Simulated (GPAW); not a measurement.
Two runs on LiBr (Fm-3m).

Symmetry: Fm-3m, No. 225, cubic system. The conventional cell has a = 5.501 Å, b = 5.501 Å, c = 5.501 Å, α = 90.00°, β = 90.00°, γ = 90.00°. Nearest to Li lie 6 Br at 2.75 Å. Br has 6 Li at 2.75 Å nearest. Farther neighbours and most contacts between anions are not listed.

```xyz
2
Lattice="0.0000 2.7507 2.7507 2.7506 0.0000 2.7506 2.7506 2.7507 0.0000" Properties=species:S:1:pos:R:3 pbc="T T T"
Li    0.0000    0.0000    0.0000
Br    2.7506    2.7507    2.7506
```

The cell and positions come from the Crystallography Open Database and are kept as given unless a step says otherwise.

The first (GPAW, G0W0 on PBE, PAW, 6×6×6 mesh, 218 bands, screening to 175 eV, Godby-Needs plasmon pole) moved the gap on the mesh from 4.94 eV to 7.16 eV.

Question: What gap does the second give (GPAW, G0W0 on PBE, PAW, 6×6×6 mesh, 218 bands, screening to 175 eV, full frequency, Hilbert transform)?

7.19 eV, that is +0.03 eV from the first. These two treatments agree here; that need not hold for other pole counts or grids.

These stock PAW sets were not made for GW; the filled d or f shell of Br lies in the frozen core, which bears on start and correction.

In the G0W0 run levels were corrected at 1 k point alone, so a gap called «on the mesh» is the least over those, and an edge elsewhere would be missed.

Wall times in the study that this comes from, which may hold more runs than are used here (GPAW, PBE, LiBr, 2 atoms, k-mesh 6×6×6, cutoff 600 eV), all on 4 MPI ranks of Intel Xeon 6975P-C (Granite Rapids), shared host:

| run | bands | screening cutoff | frequencies | wall time |
| --- | --- | --- | --- | --- |
| states at fixed density | 228 | – | – | 9.2 s |
| G0W0 | 218 | 175 eV | plasmon pole | 2.3 min |
| G0W0 | 218 | 175 eV | full frequency | 3.3 min |

Each time is that of one step. Some steps read the files of earlier runs, which need not all be listed here.

[Paths, hosts, dates, memory and timing lines, banners, echoed tables and standing remarks are left out of the program output.]

[Logs are printed without paths, hosts, clocks, repeated set-up lines and the standing remarks that a program may print on its own settings, such as how far it seeks lower states.]

[Runs of the session that timed out or met a known fault of the program may be left out.]

[Hosts, paths, dates, database ids (printed as entryN), source tags and the programs' standing remarks are cut or masked in the printed files.]
